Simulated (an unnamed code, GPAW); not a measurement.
# How little is enough? Convergence of the optics of MoSe2 (model structure)

Which mesh, basis and number of bands does the spectrum of MoSe2 (model structure) need? The cell is first relaxed with the unnamed code.

Program: GPAW 26.7.0. Level of theory: DFT, PBE, plane-wave PAW (GPAW data sets), scalar-relativistic, RPA, optical limit. Results are calculated unless marked as measured.

This is a report of a sequence of runs, with most program output left out.

## (1) Starting point

The cell holds 3 atoms: 1 Mo and 2 Se. Its edges and angles: a = 3.394 Å, b = 3.394 Å, c = 30.419 Å, α = 90.0°, β = 90.0°, γ = 60.0°. All S replaced by Se in a single layer of MoS2. Vacuum lies along c. The height across the vacuum is the one that the program set for its solve, not the one typed.

As a file:

```cif
data_structure
_symmetry_space_group_name_H-M 'P 1'
_symmetry_Int_Tables_number 1
_cell_length_a 3.3944
_cell_length_b 3.3944
_cell_length_c 30.4194
_cell_angle_alpha 90.000
_cell_angle_beta 90.000
_cell_angle_gamma 60.000
_cell_volume 303.53
loop_
_atom_site_label
_atom_site_type_symbol
_atom_site_fract_x
_atom_site_fract_y
_atom_site_fract_z
_atom_site_occupancy
Mo1 Mo 0.66667 0.66667 0.31374 1
Se2 Se 0.00000 0.00000 0.25923 1
Se3 Se 0.00000 0.00000 0.36804 1
```

## (2) Relaxation

Spectra hang on bond lengths, so the cell is first brought to its minimum.

The input, input.yaml:

```yaml
crystal:
  lattice:
    - [3.3943956057, 0.0, 0.0]
    - [1.6971978029, 2.939632825, 0.0]
    - [0.0, 0.0, 19.08115]
  atoms:
    - { symbol: Mo, position: [0.6666666667, 0.6666666667, 0.5001731] }
    - { symbol: Se, position: [0.0, 0.0, 0.41327313] }
    - { symbol: Se, position: [0.0, 0.0, 0.58672687] }
  periodic: [true, true, false]
kpoints:
  mp_grid: { grid: [8, 8, 1] }
scf:
  occupations: { method: fermi_dirac, width: 0.05 }
hamiltonian:
  xc: pbe
output:
  forces: true
  stress: true
relax:
  f_tol: 0.02
  max_steps: 50
  cell: {}
```

Command:

```bash
dft run input.yaml --threads 1 --pin off --max-ram 5120MiB --backend cpu --events-out ev --progress --plain --runs-dir out
```

Wall time 35 s (1 thread of Arm Neoverse V2, shared host); peak memory 0.45 GiB.

The relaxation ends with a largest force component of 3.3e-4 eV/Å.

## (3) Ground state

First the ground state: is it a metal or has it a gap?

The cell differs from the one that the last finished run ended in (c 30.419 → 19.081 Å).

The input, gs.py:

```python
from ase import Atoms
from ase.dft.bandgap import bandgap
from gpaw import GPAW, PW, FermiDirac

atoms = Atoms(['Mo', 'Se', 'Se'],
              cell=[[3.319895050432, 0.000000000000, 0.000000000000],
                    [1.659947525216, 2.875113451572, 0.000000000000],
                    [0.000000000000, 0.000000000000, 19.081150000000]],
              scaled_positions=[[0.666666666667, 0.666666666667, 0.500000000000],
                                [0.000000000000, 0.000000000000, 0.412536700700],
                                [0.000000000000, 0.000000000000, 0.587463299300]],
              pbc=[True, True, False])
atoms.calc = GPAW(mode=PW(500), xc='PBE', kpts={'size': (8, 8, 1), 'gamma': True},
                  occupations=FermiDirac(0.05), maxiter=150, txt='gs.txt')
print('energy (eV)', atoms.get_potential_energy())
print('Fermi level (eV)', atoms.calc.get_fermi_level())
print('valence electrons', atoms.calc.get_number_of_electrons())
print('gap (eV)', bandgap(atoms.calc, output=None)[0])
print('direct gap (eV)', bandgap(atoms.calc, direct=True, output=None)[0])
atoms.calc.write('gs.gpw')
```

Command:

```bash
OMP_NUM_THREADS=1 python gs.py
```

There is a gap, 1.67 eV on this mesh (points off the mesh can give less), so no carriers' term is needed.

## (4) Bands for the response

At the fixed density, many empty bands are solved on the mesh of the response, since the spectrum sums over them.

The input, nscf.py:

```python
from ase.dft.bandgap import bandgap
from gpaw import GPAW, FermiDirac

calc = GPAW('gs.gpw').fixed_density(kpts={'size': (20, 20, 1), 'gamma': True}, nbands=60, convergence={'bands': 54},
                                    occupations=FermiDirac(0.001), txt='nscf.txt')
print('gap (eV)', bandgap(calc, output=None)[0])
print('direct gap (eV)', bandgap(calc, direct=True, output=None)[0])
print('top band over the Fermi level (eV)', min(calc.get_eigenvalues(kpt=k)[53] for k in range(len(calc.get_ibz_k_points()))) - calc.get_fermi_level())
calc.write('full.gpw', mode='all')
```

Command:

```bash
OMP_NUM_THREADS=1 python nscf.py
```

## (5) Dielectric function, RPA

Transitions between filled and empty bands, summed over the zone, give the optical response, so mesh, band count and broadening shape it.

The induced potential is part of this response.

The input, df.py:

```python
from gpaw.response.df import DielectricFunction

df = DielectricFunction('full.gpw', frequencies={'type': 'nonlinear', 'domega0': 0.03, 'omega2': 8},
                        ecut=60,
                        eta=0.15,
                        nbands=54,
                        truncation='2D',
                        txt='df.txt')
for direction in ['x']:
    df.get_polarizability(xc='RPA', direction=direction, filename=f'df_{direction}.csv')
```

Command:

```bash
OMP_NUM_THREADS=1 python df.py
```

The absorbance of the free sheet, E ∥ x has structure finer than the step of the table below, so its rows give means over 0.5 eV, whole bins alone (the curve runs from 0 to 15.0 eV). Peaks (eV: height): 3.06: 17.9, 3.85: 17.0, 5.77: 14.5, 9.82: 12.9.

Values under the direct gap are tails of Lorentzian lines. Table of absorbance of the free sheet, E ∥ x by photon energy; means over each step:

| photon energy (eV) | absorbance of the free sheet, E ∥ x (%) |
| --- | --- |
| 0.5 | 0.0500 |
| 1.0 | 0.300 |
| 1.5 | 2.01 |
| 2.0 | 5.35 |
| 2.5 | 13.4 |
| 3.0 | 16.4 |
| 3.5 | 16.0 |
| 4.0 | 15.2 |
| 4.5 | 13.1 |
| 5.0 | 11.9 |
| 5.5 | 12.9 |
| 6.0 | 12.4 |
| 6.5 | 7.90 |
| 7.0 | 7.26 |
| 7.5 | 5.71 |
| 8.0 | 6.80 |
| 8.5 | 6.87 |
| 9.0 | 7.78 |
| 9.5 | 11.2 |
| 10.0 | 12.0 |
| 10.5 | 11.5 |
| 11.0 | 11.2 |
| 11.5 | 9.80 |
| 12.0 | 8.67 |
| 12.5 | 8.38 |
| 13.0 | 7.69 |
| 13.5 | 6.82 |
| 14.0 | 6.58 |
| 14.5 | 6.06 |

## (6) K-mesh of the sum at mesh points

A plain sum over mesh points converges slowly, because sharp features of the joint density of states are sampled at few places.

df.py is that of step 5.

Each run of this series follows a band step on its own mesh, and only the first axis is run.

| k-mesh of the sum at mesh points | static polarisability along x (Å) | against the last (%) | curve against the last (%) |
| --- | --- | --- | --- |
| 8×8×1 | 7.228 | +0.53 | 12.5 |
| 10×10×1 | 7.17 | -0.28 | 6.9 |
| 14×14×1 | 7.19 | +0.01 | 5.5 |
| 20×20×1 | 7.19 | +0.00 | 0.0 |

The curve's departure is the area between Im ε of a run and of the last, over the area under the last, as far as both reach.

The absorbance of the free sheet has structure finer than the step of the table below, so its rows give means over 0.5 eV, whole bins alone (the curve runs from 0 to 15.0 eV). Peaks (eV: height): 8×8×1 2.98: 19.0, 3.85: 21.2, 5.71: 14.7, 7.79: 8.53, 9.75: 16.4, 10.95: 13.1; 14×14×1 3.10: 18.8, 5.77: 14.3, 9.75: 13.0; 20×20×1 3.06: 17.9, 3.85: 17.0, 5.77: 14.5, 9.82: 12.9.

The runs together. Table of absorbance of the free sheet by photon energy; means over each step:

| photon energy (eV) | 8×8×1 (%) | 14×14×1 (%) | 20×20×1 (%) |
| --- | --- | --- | --- |
| 0.5 | 0.0501 | 0.0500 | 0.0500 |
| 1.0 | 0.286 | 0.299 | 0.300 |
| 1.5 | 2.36 | 1.94 | 2.01 |
| 2.0 | 4.87 | 5.41 | 5.35 |
| 2.5 | 13.8 | 13.5 | 13.4 |
| 3.0 | 16.8 | 16.4 | 16.4 |
| 3.5 | 13.9 | 16.3 | 16.0 |
| 4.0 | 17.5 | 15.0 | 15.2 |
| 4.5 | 11.9 | 12.7 | 13.1 |
| 5.0 | 12.2 | 12.0 | 11.9 |
| 5.5 | 12.6 | 13.1 | 12.9 |
| 6.0 | 12.7 | 12.4 | 12.4 |
| 6.5 | 7.92 | 7.81 | 7.90 |
| 7.0 | 6.35 | 7.28 | 7.26 |
| 7.5 | 6.69 | 5.70 | 5.71 |
| 8.0 | 7.36 | 6.98 | 6.80 |
| 8.5 | 5.74 | 6.44 | 6.87 |
| 9.0 | 7.12 | 8.25 | 7.78 |
| 9.5 | 12.2 | 11.1 | 11.2 |
| 10.0 | 12.2 | 12.0 | 12.0 |
| 10.5 | 9.83 | 11.2 | 11.5 |
| 11.0 | 12.0 | 11.7 | 11.2 |
| 11.5 | 10.2 | 9.39 | 9.80 |
| 12.0 | 8.89 | 9.04 | 8.67 |
| 12.5 | 8.83 | 8.31 | 8.38 |
| 13.0 | 6.98 | 7.36 | 7.69 |
| 13.5 | 6.82 | 6.99 | 6.82 |
| 14.0 | 6.01 | 6.80 | 6.58 |
| 14.5 | 6.34 | 5.84 | 6.06 |

Even the cheapest run, 8×8×1, lies within 1 % of the last. The curve still moves by 6 % between the last two runs.

## (7) Number of bands

Each empty band adds transitions at higher energy and a little to the static response.

df.py: that of step 6 with these lines changed.

```diff
@@ -5,3 +5,3 @@
                         eta=0.15,
-                        nbands=54,
+                        nbands=16,
                         truncation='2D',
```

The other runs of the series differ from it in this setting alone.

| number of bands | static polarisability along x (Å) | against the last (%) | main peak (eV) |
| --- | --- | --- | --- |
| 16 bands | 6.07 | -15.57 | 3.07 |
| 19 bands | 6.612 | -8.04 | 3.07 |
| 25 bands | 7.038 | -2.11 | 3.07 |
| 38 bands | 7.164 | -0.35 | 3.07 |
| 54 bands | 7.19 | +0.00 | 3.07 |

The absorbance of the free sheet has structure finer than the step of the table below, so its rows give means over 0.2 eV, whole bins alone (the curve runs from 0 to 5.77 eV). Peaks (eV: height): 16 bands 3.06: 18.2, 3.85: 16.7; 25 bands 3.06: 17.9, 3.85: 17.0; 54 bands 3.06: 17.9, 3.85: 17.0.

The runs together. Absorbance of the free sheet against photon energy; means over each step:

| photon energy (eV) | 16 bands (%) | 25 bands (%) | 54 bands (%) |
| --- | --- | --- | --- |
| 0.2 | 0.00675 | 0.00701 | 0.00709 |
| 0.4 | 0.0266 | 0.0277 | 0.0280 |
| 0.6 | 0.0646 | 0.0670 | 0.0678 |
| 0.8 | 0.131 | 0.136 | 0.138 |
| 1.0 | 0.253 | 0.263 | 0.267 |
| 1.2 | 0.529 | 0.549 | 0.558 |
| 1.4 | 1.32 | 1.37 | 1.39 |
| 1.6 | 2.48 | 2.57 | 2.62 |
| 1.8 | 3.35 | 3.48 | 3.53 |
| 2.0 | 4.79 | 4.95 | 5.03 |
| 2.2 | 7.83 | 8.05 | 8.18 |
| 2.4 | 13.0 | 13.2 | 13.3 |
| 2.6 | 14.4 | 14.4 | 14.4 |
| 2.8 | 13.8 | 13.7 | 13.8 |
| 3.0 | 17.3 | 17.1 | 17.2 |
| 3.2 | 17.8 | 17.7 | 17.7 |
| 3.4 | 17.1 | 17.1 | 17.0 |
| 3.6 | 14.6 | 14.7 | 14.6 |
| 3.8 | 16.1 | 16.3 | 16.3 |
| 4.0 | 14.5 | 15.4 | 15.4 |
| 4.2 | 12.1 | 13.6 | 13.6 |
| 4.4 | 12.0 | 13.6 | 13.6 |
| 4.6 | 11.0 | 12.6 | 12.6 |
| 4.8 | 10.8 | 12.4 | 12.4 |
| 5.0 | 10.1 | 11.8 | 11.8 |
| 5.2 | 10.1 | 11.9 | 11.8 |
| 5.4 | 10.6 | 12.3 | 12.3 |
| 5.6 | 11.6 | 13.6 | 13.5 |

From 38 bands on, the result stays within 1 % of the last run.

## (8) Local-field cutoff

This series holds local fields. The dielectric matrix grows with this cutoff, and its cost grows faster.

df.py: that of step 7 with these lines changed.

```diff
@@ -3,5 +3,5 @@
 df = DielectricFunction('full.gpw', frequencies={'type': 'nonlinear', 'domega0': 0.03, 'omega2': 8},
-                        ecut=60,
+                        ecut=10,
                         eta=0.15,
-                        nbands=16,
+                        nbands=54,
                         truncation='2D',
```

The other runs of the series differ from it in this setting alone.

| local-field cutoff | static polarisability along x (Å) | against the last (%) | main peak (eV) | curve against the last (%) |
| --- | --- | --- | --- | --- |
| 10 eV | 7.673 | +11.86 | 3.87 | 14.2 |
| 20 eV | 7.574 | +10.41 | 3.31 | 8.9 |
| 40 eV | 7.242 | +5.58 | 3.32 | 5.5 |
| 60 eV | 7.19 | +4.81 | 3.07 | 4.0 |
| 100 eV | 6.946 | +1.26 | 3.08 | 1.4 |
| 150 eV | 6.859 | +0.00 | 3.10 | 0.0 |

The absorbance of the free sheet has structure finer than the step of the table below, so its rows give means over 0.25 eV, whole bins alone (the curve runs from 0 to 15.0 eV). Peaks (eV: height): 10 eV 2.432: 15.0, 3.343: 16.8, 3.850: 17.4, 9.752: 15.0; 60 eV 3.058: 17.9, 3.850: 17.0, 5.765: 14.5, 9.820: 12.9; 150 eV 3.098: 18.1, 3.850: 16.4, 5.816: 14.7, 9.820: 13.0.

The runs together. Absorbance of the free sheet against photon energy; means over each step:

| photon energy (eV) | 10 eV (%) | 60 eV (%) | 150 eV (%) |
| --- | --- | --- | --- |
| 0.25 | 0.0127 | 0.0112 | 0.0103 |
| 0.50 | 0.0520 | 0.0455 | 0.0415 |
| 0.75 | 0.135 | 0.117 | 0.107 |
| 1.00 | 0.319 | 0.270 | 0.244 |
| 1.25 | 0.872 | 0.710 | 0.638 |
| 1.50 | 2.52 | 2.01 | 1.80 |
| 1.75 | 4.10 | 3.33 | 2.97 |
| 2.00 | 6.32 | 5.05 | 4.40 |
| 2.25 | 11.6 | 9.49 | 8.06 |
| 2.50 | 14.3 | 14.4 | 13.4 |
| 2.75 | 12.9 | 13.7 | 13.2 |
| 3.00 | 16.1 | 17.0 | 16.7 |
| 3.25 | 16.7 | 17.7 | 17.8 |
| 3.50 | 15.1 | 15.7 | 15.6 |
| 3.75 | 15.8 | 15.7 | 15.3 |
| 4.00 | 16.0 | 15.4 | 15.0 |
| 4.25 | 14.5 | 13.6 | 13.2 |
| 4.50 | 14.5 | 13.1 | 12.7 |
| 4.75 | 14.0 | 12.4 | 12.1 |
| 5.00 | 13.3 | 11.8 | 11.6 |
| 5.25 | 13.7 | 12.0 | 11.8 |
| 5.50 | 14.3 | 12.7 | 12.5 |
| 5.75 | 14.7 | 14.3 | 14.3 |
| 6.00 | 11.9 | 12.5 | 12.9 |
| 6.25 | 9.21 | 9.51 | 9.99 |
| 6.50 | 7.68 | 7.71 | 8.05 |
| 6.75 | 7.34 | 7.35 | 7.73 |
| 7.00 | 7.25 | 7.42 | 7.89 |
| 7.25 | 6.18 | 6.43 | 6.89 |
| 7.50 | 5.31 | 5.40 | 5.63 |
| 7.75 | 6.52 | 6.40 | 6.50 |
| 8.00 | 7.17 | 6.94 | 7.04 |
| 8.25 | 6.81 | 6.52 | 6.64 |
| 8.50 | 7.39 | 6.87 | 6.97 |
| 8.75 | 7.99 | 7.23 | 7.37 |
| 9.00 | 8.75 | 7.63 | 7.73 |
| 9.25 | 11.2 | 9.38 | 9.43 |
| 9.50 | 13.6 | 11.3 | 11.4 |
| 9.75 | 14.7 | 12.5 | 12.5 |
| 10.00 | 14.0 | 12.0 | 12.1 |
| 10.25 | 13.3 | 11.1 | 11.2 |
| 10.50 | 13.8 | 11.5 | 11.5 |
| 10.75 | 13.3 | 11.4 | 11.5 |
| 11.00 | 12.9 | 10.9 | 10.9 |
| 11.25 | 13.3 | 11.7 | 11.8 |
| 11.50 | 10.7 | 9.62 | 9.73 |
| 11.75 | 9.77 | 8.30 | 8.35 |
| 12.00 | 10.4 | 8.83 | 8.87 |
| 12.25 | 9.54 | 8.54 | 8.59 |
| 12.50 | 9.37 | 8.24 | 8.31 |
| 12.75 | 9.62 | 8.55 | 8.65 |
| 13.00 | 8.62 | 7.65 | 7.74 |
| 13.25 | 8.02 | 6.96 | 7.05 |
| 13.50 | 8.03 | 6.79 | 6.85 |
| 13.75 | 8.00 | 6.81 | 6.87 |
| 14.00 | 7.73 | 6.67 | 6.73 |
| 14.25 | 7.18 | 6.13 | 6.18 |
| 14.50 | 7.42 | 6.04 | 6.10 |
| 14.75 | 7.51 | 6.17 | 6.25 |

The last two runs still differ by 1.3 %, so the local-field cutoff isn't converged to 1 % within this series. The whole curve is within 5 % from 60 eV on.

## (9) Outcome

```yaml
k_mesh_of_the_sum_at_mesh_points: 8×8×1 (7.228 Å)
number_of_bands: 38 bands (7.164 Å)
local_field_cutoff: not converged (6.859 Å)
```

What this shows: Settings that hold the static response within 1 %: number of bands: 38 bands; k-mesh of the sum at mesh points: 8×8×1. Not converged here: local-field cutoff. The static response is most sensitive to the number of bands, where the cheapest run is off by 15.6 %. For the whole curve within 5 %: local-field cutoff: 60 eV. Converging each setting alone doesn't prove that they hold together. Convergence concerns the numerics only. Excitons and phonon-assisted transitions are missing; PBE gaps are as a rule too small, which pulls the onset down and the polarisability up. The sum runs over mesh points, so small or evenly spaced maxima can still be ripples of the mesh. GPAW gives the polarisability directly, with the Coulomb interaction cut off across the sheet. The mesh misses the corner K of the hexagonal zone, so gaps read from it can be too wide where band edges lie there. In this version of GPAW the matrix elements of the optical limit are incomplete, which can lower ε − 1 by up to a tenth where first-row anions or d states rule, and shift it by more in d metals.

[Machine, clock and banner lines and Python warnings are left out of the logs.]

[Logs are printed without paths, hosts, clocks, repeated set-up lines and the standing remarks that a program may print on its own settings, such as how far it seeks lower states.]

[Hosts, paths, dates, database ids (printed as entryN), source tags and the programs' standing remarks are cut or masked in the printed files.]
